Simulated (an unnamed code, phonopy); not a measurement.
# RbCl (Pm-3m): phonons against volume, part 2 of 2

Which modes of RbCl drive its thermal expansion? The starting cell is a computed one from a database.

unnamed code; DFT LDA, scalar-relativistic, plane waves, PAW.

So far, highest frequency (cm⁻¹): step 6 (phonons, V/V0 1) 183.

**8. Phonons, V/V0 1.015**

input.yaml

```yaml
crystal:
  lattice:
    - [3.8035140295, 0.0, 0.0]
    - [0.0, 3.8035140295, 0.0]
    - [0.0, 0.0, 3.8035140295]
  atoms:
    - { symbol: Rb, position: [0.0, 0.0, 0.0] }
    - { symbol: Cl, position: [0.5, 0.5, 0.5] }
kpoints:
  mp_grid: { grid: [8, 8, 8] }
hamiltonian:
  xc: lda
scf:
  occupations: { method: fixed }
output:
  eigenvalues: true
phonons:
  method: dfpt
  dielectric: true
  rigid_motions: translations
  qmesh: [4, 4, 4]
  temperatures: { t_max: 1000, t_step: 50 }
  qpath:
    path:
      - [[0.0, 0.0, 0.0], [0.0, 0.5, 0.0], [0.5, 0.5, 0.0], [0.0, 0.0, 0.0], [0.5, 0.5, 0.5], [0.0, 0.5, 0.0]]
      - [[0.5, 0.5, 0.5], [0.5, 0.5, 0.0]]
    npoints: 10
```

The run is started by

```bash
> dft run input.yaml --threads 2 --pin off --max-ram 5120MiB --backend cpu --events-out ev --progress --plain --runs-dir out
```

Run time: 1.8 min. Hardware: 2 threads of AMD EPYC 9R45, shared host; peak memory 0.79 GiB; 2.4 min of CPU time.

LO-TO term included. Phonon branches along the path, in cm⁻¹:

| point | branch 1 | branch 2 | branch 3 | branch 4 | branch 5 | branch 6 |
| --- | --- | --- | --- | --- | --- | --- |
| Γ | 0 | 0 | 0 | 115 | 115 | 179 |
| halfway | 38 | 38 | 75 | 109 | 109 | 174 |
| X | 58 | 58 | 100 | 100 | 111 | 164 |
| halfway | 55 | 72 | 94 | 96 | 127 | 153 |
| M | 52 | 78 | 78 | 91 | 144 | 144 |
| halfway | 46 | 59 | 86 | 103 | 130 | 153 |
| Γ | 0 | 0 | 0 | 115 | 115 | 179 |
| halfway | 65 | 65 | 85 | 127 | 127 | 140 |
| R | 84 | 84 | 84 | 140 | 140 | 140 |
| halfway | 71 | 72 | 88 | 123 | 124 | 147 |
| X | 58 | 58 | 100 | 100 | 111 | 164 |
| jump to R | 84 | 84 | 84 | 140 | 140 | 140 |
| halfway | 71 | 81 | 81 | 121 | 142 | 142 |
| M | 52 | 78 | 78 | 91 | 144 | 144 |

No mode is imaginary beyond numerical noise at the solved wavevectors. The highest zone-centre mode (no LO–TO term) moved by -4.2 % for a volume change of +1.5 %.

**9. A cell at another volume, V/V0 0.985**

The cell differs from the one that the last finished run ended in (a 3.804 → 3.766 Å, b 3.804 → 3.766 Å, c 3.804 → 3.766 Å).

input.yaml, the sections that differ from step 8:

```yaml
crystal:
  lattice:
    - [3.7656656079, 0.0, 0.0]
    - [0.0, 3.7656656079, 0.0]
    - [0.0, 0.0, 3.7656656079]
  atoms:
    - { symbol: Rb, position: [0.0, 0.0, 0.0] }
    - { symbol: Cl, position: [0.5, 0.5, 0.5] }
output:
  forces: true
  stress: true
  eigenvalues: true
  write_density: true
  write_potential: true
  elf: true
  volumetric_format: npy
# kpoints, hamiltonian, scf: as in step 8
# phonons: removed
```

Wall time 0.95 s (2 threads); peak memory 0.34 GiB; 1 s of CPU time.

The run ends at a pressure of 0.43 GPa.

**10. Phonons, V/V0 0.985**

input.yaml, the sections that differ from step 9:

```yaml
output:
  eigenvalues: true
phonons:
  method: dfpt
  dielectric: true
  rigid_motions: translations
  qmesh: [4, 4, 4]
  temperatures: { t_max: 1000, t_step: 50 }
  qpath:
    path:
      - [[0.0, 0.0, 0.0], [0.0, 0.5, 0.0], [0.5, 0.5, 0.0], [0.0, 0.0, 0.0], [0.5, 0.5, 0.5], [0.0, 0.5, 0.0]]
      - [[0.5, 0.5, 0.5], [0.5, 0.5, 0.0]]
    npoints: 10
# crystal, kpoints, hamiltonian, scf: as in step 9
```

Wall time 1.7 min (2 threads); peak memory 0.79 GiB.

LO-TO term included. The phonon branches at the labelled points (cm⁻¹):

| point | branch 1 | branch 2 | branch 3 | branch 4 | branch 5 | branch 6 |
| --- | --- | --- | --- | --- | --- | --- |
| Γ | 0 | 0 | 0 | 125 | 125 | 187 |
| halfway | 41 | 41 | 78 | 119 | 119 | 181 |
| X | 63 | 63 | 109 | 109 | 115 | 171 |
| halfway | 61 | 76 | 96 | 105 | 137 | 161 |
| M | 58 | 80 | 80 | 100 | 154 | 154 |
| halfway | 50 | 60 | 92 | 113 | 141 | 160 |
| Γ | 0 | 0 | 0 | 125 | 125 | 187 |
| halfway | 68 | 68 | 91 | 137 | 137 | 147 |
| R | 89 | 89 | 89 | 149 | 149 | 149 |
| halfway | 74 | 77 | 90 | 132 | 134 | 156 |
| X | 63 | 63 | 109 | 109 | 115 | 171 |
| jump to R | 89 | 89 | 89 | 149 | 149 | 149 |
| halfway | 76 | 84 | 84 | 130 | 151 | 151 |
| M | 58 | 80 | 80 | 100 | 154 | 154 |

No mode is imaginary beyond numerical noise at the solved wavevectors. The highest zone-centre mode (no LO–TO term) moved by +4.3 % for a volume change of -1.5 %.

**11. A cell at another volume, V/V0 1.03**

The cell differs from the one that the last finished run ended in (a 3.766 → 3.822 Å, b 3.766 → 3.822 Å, c 3.766 → 3.822 Å).

input.yaml, the sections that differ from step 10:

```yaml
crystal:
  lattice:
    - [3.8221590041, 0.0, 0.0]
    - [0.0, 3.8221590041, 0.0]
    - [0.0, 0.0, 3.8221590041]
  atoms:
    - { symbol: Rb, position: [0.0, 0.0, 0.0] }
    - { symbol: Cl, position: [0.5, 0.5, 0.5] }
output:
  forces: true
  stress: true
  eigenvalues: true
# kpoints, hamiltonian, scf: as in step 10
# phonons: removed
```

Elapsed: 0.74 s, on 2 threads; peak memory 0.33 GiB.

The run ends at a pressure of -0.73 GPa.

**12. Phonons, V/V0 1.03**

input.yaml, the sections that differ from step 11:

```yaml
output:
  eigenvalues: true
phonons:
  method: dfpt
  dielectric: true
  rigid_motions: translations
  qmesh: [4, 4, 4]
  temperatures: { t_max: 1000, t_step: 50 }
  qpath:
    path:
      - [[0.0, 0.0, 0.0], [0.0, 0.5, 0.0], [0.5, 0.5, 0.0], [0.0, 0.0, 0.0], [0.5, 0.5, 0.5], [0.0, 0.5, 0.0]]
      - [[0.5, 0.5, 0.5], [0.5, 0.5, 0.0]]
    npoints: 10
# crystal, kpoints, hamiltonian, scf: as in step 11
```

The job ended after 1.7 min (2 threads; peak memory 0.81 GiB).

LO-TO term included. The phonon branches at the labelled points (cm⁻¹):

| point | branch 1 | branch 2 | branch 3 | branch 4 | branch 5 | branch 6 |
| --- | --- | --- | --- | --- | --- | --- |
| Γ | 0 | 0 | 0 | 110 | 110 | 176 |
| halfway | 36 | 36 | 73 | 104 | 104 | 170 |
| X | 55 | 55 | 96 | 96 | 109 | 160 |
| halfway | 52 | 71 | 91 | 93 | 122 | 149 |
| M | 50 | 78 | 78 | 86 | 139 | 139 |
| halfway | 43 | 59 | 84 | 98 | 126 | 150 |
| Γ | 0 | 0 | 0 | 110 | 110 | 176 |
| halfway | 64 | 64 | 82 | 122 | 122 | 137 |
| R | 82 | 82 | 82 | 136 | 136 | 136 |
| halfway | 69 | 69 | 86 | 119 | 120 | 143 |
| X | 55 | 55 | 96 | 96 | 109 | 160 |
| jump to R | 82 | 82 | 82 | 136 | 136 | 136 |
| halfway | 68 | 80 | 80 | 117 | 137 | 137 |
| M | 50 | 78 | 78 | 86 | 139 | 139 |

No mode is imaginary beyond numerical noise at the solved wavevectors. The highest zone-centre mode (no LO–TO term) moved by -8.4 % for a volume change of +3.0 %.

**13. A cell at another volume, V/V0 0.97**

The cell differs from the one that the last finished run ended in (a 3.822 → 3.746 Å, b 3.822 → 3.746 Å, c 3.822 → 3.746 Å).

input.yaml, the sections that differ from step 12:

```yaml
crystal:
  lattice:
    - [3.746452694, 0.0, 0.0]
    - [0.0, 3.746452694, 0.0]
    - [0.0, 0.0, 3.746452694]
  atoms:
    - { symbol: Rb, position: [0.0, 0.0, 0.0] }
    - { symbol: Cl, position: [0.5, 0.5, 0.5] }
output:
  forces: true
  stress: true
  eigenvalues: true
# kpoints, hamiltonian, scf: as in step 12
# phonons: removed
```

Elapsed: 1.2 s, on 2 threads; peak memory 0.33 GiB; 0.88 s of CPU time.

The run ends at a pressure of 0.89 GPa.

**14. Phonons, V/V0 0.97**

input.yaml, the sections that differ from step 13:

```yaml
output:
  eigenvalues: true
phonons:
  method: dfpt
  dielectric: true
  rigid_motions: translations
  qmesh: [4, 4, 4]
  temperatures: { t_max: 1000, t_step: 50 }
  qpath:
    path:
      - [[0.0, 0.0, 0.0], [0.0, 0.5, 0.0], [0.5, 0.5, 0.0], [0.0, 0.0, 0.0], [0.5, 0.5, 0.5], [0.0, 0.5, 0.0]]
      - [[0.5, 0.5, 0.5], [0.5, 0.5, 0.0]]
    npoints: 10
# crystal, kpoints, hamiltonian, scf: as in step 13
```

Run time: 1.7 min. Hardware: 2 threads; peak memory 0.79 GiB; 2.5 min of CPU time.

No mode is imaginary beyond numerical noise at the solved wavevectors. The highest zone-centre mode (no LO–TO term) moved by +8.7 % for a volume change of -3.0 %.

**15. Single point at a scaled cell, V/V0 1.05**

The cell differs from the one that the last finished run ended in (a 3.746 → 3.847 Å, b 3.746 → 3.847 Å, c 3.746 → 3.847 Å).

input.yaml, the sections that differ from step 14:

```yaml
crystal:
  lattice:
    - [3.8467394803, 0.0, 0.0]
    - [0.0, 3.8467394803, 0.0]
    - [0.0, 0.0, 3.8467394803]
  atoms:
    - { symbol: Rb, position: [0.0, 0.0, 0.0] }
    - { symbol: Cl, position: [0.5, 0.5, 0.5] }
output:
  forces: true
  stress: true
  eigenvalues: true
  write_density: true
  write_potential: true
  elf: true
  volumetric_format: npy
# kpoints, hamiltonian, scf: as in step 14
# phonons: removed
```

Run time: 0.97 s. Hardware: 2 threads; peak memory 0.34 GiB; 1.1 s of CPU time.

The run ends at a pressure of -1.15 GPa.

**16. Phonons, V/V0 1.05**

input.yaml, the sections that differ from step 15:

```yaml
output:
  eigenvalues: true
phonons:
  method: dfpt
  dielectric: true
  rigid_motions: translations
  qmesh: [4, 4, 4]
  temperatures: { t_max: 1000, t_step: 50 }
  qpath:
    path:
      - [[0.0, 0.0, 0.0], [0.0, 0.5, 0.0], [0.5, 0.5, 0.0], [0.0, 0.0, 0.0], [0.5, 0.5, 0.5], [0.0, 0.5, 0.0]]
      - [[0.5, 0.5, 0.5], [0.5, 0.5, 0.0]]
    npoints: 10
# crystal, kpoints, hamiltonian, scf: as in step 15
```

The job ended after 2.1 min (2 threads; peak memory 0.82 GiB).

LO-TO term included. The phonon branches at the labelled points (cm⁻¹):

| point | branch 1 | branch 2 | branch 3 | branch 4 | branch 5 | branch 6 |
| --- | --- | --- | --- | --- | --- | --- |
| Γ | 0 | 0 | 0 | 104 | 104 | 171 |
| halfway | 33 | 33 | 72 | 98 | 98 | 166 |
| X | 51 | 51 | 90 | 90 | 106 | 156 |
| halfway | 49 | 68 | 85 | 92 | 116 | 144 |
| M | 46 | 77 | 77 | 80 | 133 | 133 |
| halfway | 40 | 58 | 80 | 92 | 119 | 146 |
| Γ | 0 | 0 | 0 | 104 | 104 | 171 |
| halfway | 62 | 62 | 79 | 116 | 116 | 133 |
| R | 78 | 78 | 78 | 131 | 131 | 131 |
| halfway | 66 | 67 | 85 | 113 | 114 | 138 |
| X | 51 | 51 | 90 | 90 | 106 | 156 |
| jump to R | 78 | 78 | 78 | 131 | 131 | 131 |
| halfway | 65 | 78 | 78 | 112 | 132 | 132 |
| M | 46 | 77 | 77 | 80 | 133 | 133 |

No mode is imaginary beyond numerical noise at the solved wavevectors. The highest zone-centre mode (no LO–TO term) moved by -13.8 % for a volume change of +5.0 %.

**17. How the modes move with volume**

This step: DFT LDA, scalar-relativistic, plane waves, PAW (phonopy 4.10.0).

Numbers from this step:

| Item | Value |
| --- | --- |
| share of modes with a negative Grüneisen parameter | 0 |

Mean Grüneisen, by row:

| T (K) | heat-capacity-weighted mean | root mean square |
| --- | --- | --- |
| 50 | 2.071 | 2.21 |
| 100 | 2.074 | 2.198 |
| 200 | 2.073 | 2.192 |
| 300 | 2.073 | 2.191 |
| 500 | 2.073 | 2.19 |
| 800 | 2.073 | 2.19 |

The mean mode Grueneisen parameter by wavenumber:

| wavenumber (cm⁻¹) | mean mode Grueneisen parameter |
| --- | --- |
| 3.0 | - |
| 9.1 | - |
| 15.2 | 3.22 |
| 21.3 | 0.241 |
| 27.4 | 2.42 |
| 33.5 | 1.87 |
| 39.5 | 2.24 |
| 45.6 | 2.32 |
| 51.7 | 2.36 |
| 57.8 | 2.69 |
| 63.9 | 2.26 |
| 70.0 | 1.64 |
| 76.0 | 1.38 |
| 82.1 | 1.29 |
| 88.2 | 1.43 |
| 94.3 | 1.51 |
| 100.4 | 2.27 |
| 106.4 | 2.79 |
| 112.5 | 2.74 |
| 118.6 | 2.75 |
| 124.7 | 2.55 |
| 130.8 | 2.45 |
| 136.9 | 2.32 |
| 142.9 | 2.17 |
| 149.0 | 2 |
| 155.1 | 1.7 |
| 161.2 | 1.53 |
| 167.3 | 1.43 |
| 173.4 | 1.39 |
| 179.4 | 1.37 |

Volume series, by row:

| V/V0 | V (Å³/atom) | pressure (GPa) | E - E0 (meV/atom) | gap (eV) | zero-point energy (meV/atom) | lowest on the path (cm⁻¹) | highest at Gamma without the LO-TO term (cm⁻¹) |
| --- | --- | --- | --- | --- | --- | --- | --- |
| 0.97 | 26.29 | 0.892 | 2.214 | 5.274 | 20.32 | 0 | 130.6 |
| 0.985 | 26.7 | 0.43 | 0.545 | 5.187 | 19.7 | 0 | 125.2 |
| 1 | 27.11 | 0.007 | 0 | 5.103 | 19.1 | 0 | 120.1 |
| 1.015 | 27.51 | -0.378 | 0.478 | 5.023 | 18.52 | 0 | 115 |
| 1.03 | 27.92 | -0.73 | 1.892 | 4.946 | 17.95 | 0 | 110 |
| 1.05 | 28.46 | -1.152 | 5.091 | 4.848 | 17.2 | 0 | 103.5 |

Optical frequency at Gamma without the LO-TO term, mode 4 against V/V0:

| V/V0 | optical frequency at Gamma without the LO-TO term, mode 4 (cm⁻¹) |
| --- | --- |
| 0.9700 | 131 |
| 0.9850 | 125 |
| 1.0000 | 120 |
| 1.0150 | 115 |
| 1.0300 | 110 |
| 1.0500 | 103 |

Grüneisen at points, by row:

| point | branch | frequency (cm⁻¹) | mode Grüneisen parameter |
| --- | --- | --- | --- |
| Γ | 4 | 120.1 | 2.85 |
| Γ | 6 | 182.8 | 1.37 |
| X | 1 | 60.3 | 3.13 |
| X | 3 | 104.6 | 2.95 |
| X | 5 | 113.1 | 1.28 |
| X | 6 | 167.6 | 1.46 |
| M | 1 | 55.3 | 3.44 |
| M | 2 | 79 | 0.44 |
| M | 4 | 95.5 | 3.29 |
| M | 5 | 148.7 | 2.28 |
| R | 1 | 86.3 | 1.91 |
| R | 4 | 144.3 | 1.99 |

**18. Quasi-harmonic fit by phonopy**

Table of energy (each curve on its own zero) by volume; values in meV/atom:

| volume (Å³/atom) | static | F at 0 K | F at 300 K | F at 600 K |
| --- | --- | --- | --- | --- |
| 26.292 | 2.21 | 3.73 | 8.51 | 14.6 |
| 26.699 | 0.55 | 1.45 | 4.42 | 8.17 |
| 27.106 | 0 | 0.3 | 1.42 | 2.81 |
| 27.512 | 0.48 | 0.2 | -0.58 | -1.59 |
| 27.919 | 1.89 | 1.04 | -1.67 | -5.12 |
| 28.461 | 5.09 | 3.5 | -1.89 | -8.66 |

Phonopy-qha, vinet fit of F(V) at each temperature; no electronic free energy. Qha vinet, by row:

| T (K) | fitted volume (Å³/atom) | alpha_V (1e-6/K) | B_T (GPa) | C_P (J/mol-atom/K) | Grueneisen |
| --- | --- | --- | --- | --- | --- |
| 75 | 27.44 | 91.39 | 25.29 | 18.51 | 2.087 |
| 100 | 27.51 | 107.5 | 24.81 | 21.35 | 2.122 |
| 125 | 27.59 | 117.8 | 24.3 | 22.96 | 2.143 |
| 150 | 27.67 | 125.3 | 23.78 | 24 | 2.16 |
| 175 | 27.76 | 131.6 | 23.25 | 24.74 | 2.176 |
| 200 | 27.86 | 137.3 | 22.7 | 25.33 | 2.192 |
| 225 | 27.96 | 142.8 | 22.13 | 25.83 | 2.209 |
| 250 | 28.06 | 148.3 | 21.56 | 26.29 | 2.227 |
| 275 | 28.16 | 154 | 20.97 | 26.72 | 2.246 |

Table of volume expansion coefficient, phonopy-qha, Vinet by temperature:

| temperature (K) | volume expansion coefficient, phonopy-qha, Vinet (1e-6/K) |
| --- | --- |
| 75.0 | 91.4 |
| 100.0 | 108 |
| 125.0 | 118 |
| 150.0 | 125 |
| 175.0 | 132 |
| 200.0 | 137 |
| 225.0 | 143 |
| 250.0 | 148 |
| 275.0 | 154 |

**19. Results**

| Quantity | Value |
| --- | --- |
| mean mode Grüneisen parameter at 300 K | 2.07 |

**Reading.** The table stops at 275 K because beyond it the fitted volume comes within 1 % of the largest computed cell, where the fit loses its support. The heat-capacity-weighted Grüneisen parameter goes from 2.07 at 50 K to 2.07 at 800 K. Weighting γ by the density of states and each mode's heat capacity at 300 K, modes below 60 cm⁻¹ give about 16 % of the sum of γC that drives the expansion, those up to 120 cm⁻¹ 49 % and the rest 35 %. Among the labelled points γ is largest for branch 1 at M (55.3 cm⁻¹, 3.4) and smallest for branch 2 at M (79 cm⁻¹, 0.44). The PAW files were made for PBE and are used here under another functional, for which the program regenerates the frozen cores.

[Logs are printed without paths, hosts, clocks, repeated set-up lines and the standing remarks that a program may print on its own settings, such as how far it seeks lower states.]

[Hosts, paths, dates, database ids (printed as entryN), source tags and the programs' standing remarks are cut or masked in the printed files.]

[A step with changed settings may run another functional than the one named; its input shows which.]

[Of the runs on displaced cells, only some may be shown.]
